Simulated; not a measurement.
# The (100) face of hcp Sc (10-atom slab): surface electronic structure, part 2 of 2

Aim: the bands that angle-resolved photoemission would see on the (100) face of hcp Sc (10-atom slab), and the vacuum level.

DFT, PBEsol, plane-wave PAW, default files, scalar-relativistic.

So far, work function, upper face (eV): step 3 (relaxation) 3.55.

## (4) Layer-resolved bands, DOS and potential (continued)

Shapes are the site's partial DOS without matrix elements, which overweights lines from ligand s bands. Emission peaks, by row:

| line | energy (eV) | height (%) |
| --- | --- | --- |
| Sc L-alpha | -0.4 | 100 |

The spectra weight each projected shell by its atomic cross section (Dirac–Hartree–Slater) and angular factor, for linear light with the analyser at 10° from the polarisation. Broadening, on top of any smearing of the DOS itself: a Gaussian of 0.1 eV and a Lorentzian of 0.1 eV plus 0.08 times the binding energy (full widths), Fermi edge at 20 K. Each atom is damped by exp[−depth/(λ cos θ)], θ = 75° from the normal, λ from the universal curve. Curves are cut 10 eV under the photon energy, above any shell that the free atom's threshold puts out of reach, or at the lower edge of the window: 11.2 eV at 21.2 eV, 30 eV at 60 eV, 30 eV at 100 eV, 30 eV at 1486.7 eV and 30 eV at 5950 eV. A star in tables and legends marks shells that hold the states left over by the projection (1.5 % of the filled ones), a stand-in for orbitals that the files don't project on. Dipole terms alone, which is rough above 3 keV; no background, satellites or final-state effects.

How the area divides among the shells (%):

| shell | 21.2 eV | 60 eV | 100 eV | 1486.7 eV | 5950 eV |
| --- | --- | --- | --- | --- | --- |
| Sc 4s | 3.3 | 3.1 | 1.8 | 3.3 | 12.7 |
| Sc 3p | 0.0 | 10.8 | 60.2 | 95.6 | 87.0 |
| Sc 3d | 96.6 | 86.0 | 37.8 | 1.0 | 0.2 |

Cross sections used, in Mb an electron:

| shell | 21.2 eV | 60 eV | 100 eV | 1486.7 eV | 5950 eV |
| --- | --- | --- | --- | --- | --- |
| Sc 4s | 0.085 | 0.041 | 0.021 | 2.0e-4 | 8.6e-6 |
| Sc 3p | - | 0.15 | 0.22 | 0.0015 | 2.0e-5 |
| Sc 3d | 3.1 | 1.0 | 0.33 | 5.7e-5 | 1.7e-7 |

Regions along c: top from 18.4 to 24.2 Å, middle from 12.4 to 16.0 Å.

States with weight above 0.08 nearest the zero at X of the zone, within the window kept, -5.0 to 1.0 eV (levels that the program groups as degenerate share a row):

| E (eV) | weight, total | weight, top | weight, middle |
| --- | --- | --- | --- |
| -1.67 | 2.00 | 0.38 | 0.37 |
| -1.05 | 2.00 | 0.47 | 0.29 |
| -0.80 | 2.00 | 0.51 | 0.08 |
| -0.69 | 2.00 | 0.23 | 0.87 |
| -0.59 | 2.00 | 0.07 | 1.04 |
| -0.41 | 2.00 | 0.53 | 0.21 |
| -0.31 | 2.00 | 0.39 | 0.42 |
| -0.26 | 2.00 | 0.44 | 0.68 |
| -0.05 | 2.00 | 0.95 | 0.08 |
| 0.49 | 2.00 | 0.92 | 0.01 |

States with weight above 0.08 nearest the zero at Γ of the zone, within the window kept, -5.0 to 1.0 eV (levels that the program groups as degenerate share a row):

| E (eV) | weight, total | weight, top | weight, middle |
| --- | --- | --- | --- |
| -0.75 | 1.00 | 0.22 | 0.05 |
| -0.75 | 1.00 | 0.17 | 0.54 |
| -0.66 | 1.00 | 0.10 | 0.40 |
| -0.51 | 1.00 | 0.22 | 0.11 |
| -0.22 | 1.00 | 0.18 | 0.28 |
| -0.14 | 1.00 | 0.23 | 0.23 |
| -0.03 | 1.00 | 0.34 | 0.10 |
| 0.19 | 1.00 | 0.07 | 0.49 |
| 0.21 | 1.00 | 0.26 | 0.24 |
| 0.63 | 1.00 | 0.30 | 0.15 |

States with weight above 0.08 nearest the zero at Y of the zone, within the window kept, -5.0 to 1.0 eV (levels that the program groups as degenerate share a row):

| E (eV) | weight, total | weight, top | weight, middle |
| --- | --- | --- | --- |
| -2.48 | 2.00 | 0.55 | 0.61 |
| -1.88 | 2.00 | 0.47 | 0.38 |
| -1.53 | 2.00 | 0.34 | 0.51 |
| -0.18 | 2.00 | 0.93 | 0.01 |
| 0.11 | 2.00 | 0.13 | 0.86 |
| 0.36 | 2.00 | 0.29 | 0.38 |
| 0.65 | 2.00 | 0.53 | 0.43 |
| 0.76 | 2.00 | 0.69 | 0.27 |
| 0.84 | 2.00 | 0.38 | 0.63 |
| 0.98 | 2.00 | 0.72 | 0.21 |

States with weight above 0.08 nearest the zero at S of the zone, within the window kept, -5.0 to 1.0 eV (levels that the program groups as degenerate share a row):

| E (eV) | weight, total | weight, top | weight, middle |
| --- | --- | --- | --- |
| -1.03 | 2.00 | 0.72 | 0.19 |
| -0.03 | 2.00 | 0.70 | 0.16 |
| 0.04 | 2.00 | 0.20 | 0.33 |
| 0.08 | 2.00 | 0.11 | 1.41 |
| 0.13 | 2.00 | 0.17 | 0.36 |
| 0.46 | 2.00 | 0.55 | 0.30 |
| 0.57 | 2.00 | 0.77 | 0.20 |
| 0.80 | 2.00 | 0.29 | 0.88 |
| 0.94 | 2.00 | 0.61 | 0.34 |
| 0.98 | 2.00 | 0.54 | 0.40 |

The largest force component on a free atom is 0.025 eV/Å, so the atoms are at rest for these settings too. At the Fermi level the DOS is 21.31 states/eV a cell, and on the broadened curves Sc 3d holds 85 % of the total there.

## (5) Other settings: scf.lower_state_search = "off"

This step: DFT, PBEsol, plane-wave PAW, default files, scalar-relativistic; changed: scf.lower_state_search = "off".

Some settings are changed to see whether the read-outs move.

input.yaml reads:

```yaml
crystal:
  lattice:
    - [3.309, 0.0, 0.0]
    - [0.0, 5.2733, 0.0]
    - [0.0, 0.0, 28.4179382648]
  atoms:
    - { symbol: Sc, position: [0.75, 0.25, 0.7109459407] }
    - { symbol: Sc, position: [0.25, 0.75, 0.6780777012] }
    - { symbol: Sc, position: [0.25, 0.25, 0.6173724246] }
    - { symbol: Sc, position: [0.75, 0.75, 0.584033719] }
    - { symbol: Sc, position: [0.75, 0.25, 0.516806744] }
    - { symbol: Sc, position: [0.25, 0.75, 0.483193256] }
    - { symbol: Sc, position: [0.25, 0.25, 0.415966281] }
    - { symbol: Sc, position: [0.75, 0.75, 0.3826275754] }
    - { symbol: Sc, position: [0.75, 0.25, 0.3219222988] }
    - { symbol: Sc, position: [0.25, 0.75, 0.2890540593] }
kpoints:
  mp_grid: { grid: [12, 8, 1] }
scf:
  occupations: { method: fermi_dirac, width: 0.05 }
  n_extra_bands: 15
  lower_state_search: "off"
hamiltonian:
  xc: pbesol
  pseudopotentials: { kind: paw }
output:
  forces: true
  write_potential: true
  volumetric_format: []
  dos:
    projected: true
    de: 0.05
    e_range: [-30, 12]
    method: { smearing: { sigma: 0.15, scheme: gaussian } }
```

Launch:

```
dft run input.yaml --threads 4 --pin off --max-ram 12288MiB --backend cpu --events-out ev --progress --plain --runs-dir out
```

It took 73 s on 4 threads of Intel Xeon at 2.50GHz (Skylake/Cascade Lake), shared host; peak memory 1.7 GiB; 3.4 min of CPU time.

The work function move by 0.00 eV at most against the base run, and the converged energy is the same to the last digits.

## (6) What came out

```yaml
work_function: 3.56 eV
states_held_at_the_top: -0.05 eV at X (47 % on each face); -0.18 eV at Y (46 % on each face); 0.49 eV at X (46 % on each face)
sc_3d_centre_of_the_filled_part_above_minus_10_ev_from_the_plotted_curve_middle: -0.83 eV
sc_3d_centre_of_the_filled_part_above_minus_10_ev_from_the_plotted_curve_layer_1: -0.68 eV
sc_3d_centre_of_the_filled_part_above_minus_10_ev_from_the_plotted_curve_layer_3: -0.86 eV
```

The Fermi level of the (100) face of hcp Sc (10-atom slab) lies 3.56 eV below the vacuum. 3 levels of weight over 0.3 between −3.0 and 1.0 eV at the labelled points keep to the outer layers (over 36 % in the top region, under 6 % in the middle), as surface states do; of these the nearest to the zero is at -0.05 eV (X). At 21.2 eV the valence spectrum has its highest listed peak within 10.8 eV at 0.2 eV (Sc 3d). At 1486.7 eV the valence spectrum has its highest listed peaks within 13 eV at 0.2 eV (Sc 3d), 1.1 eV (Sc 4s) and 1.6 eV (Sc 4s), and the deeper Sc 3p line at 28.0 eV is higher still (without the spin–orbit splitting that a measurement shows). The shell named is the one with most of the intensity, cross sections included, not always the one with most states there. In the main run, from 1486.7 eV towards hard X-rays the Sc 4s share grows by 9 points, as its cross section falls more slowly with photon energy than those of the shells it gains on. Small or evenly spaced maxima in the DOS and spectra can be ripples of the k-mesh or the slab's few quantum-well levels. The slab's own atoms span 12.0 Å, so bulk bands appear as a few quantum-well levels, and states of the two faces can mix.

[Logs are printed without paths, hosts, clocks, repeated set-up lines and the standing remarks that a program may print on its own settings, such as how far it seeks lower states.]

[Hosts, paths, dates, database ids (printed as entryN), source tags and the programs' standing remarks are cut or masked in the printed files.]

[Maps of the electrostatic potential energy from the program leave out the sawtooth potential of an applied field or a dipole correction, so their vacuum need not be flat; work functions include it.]
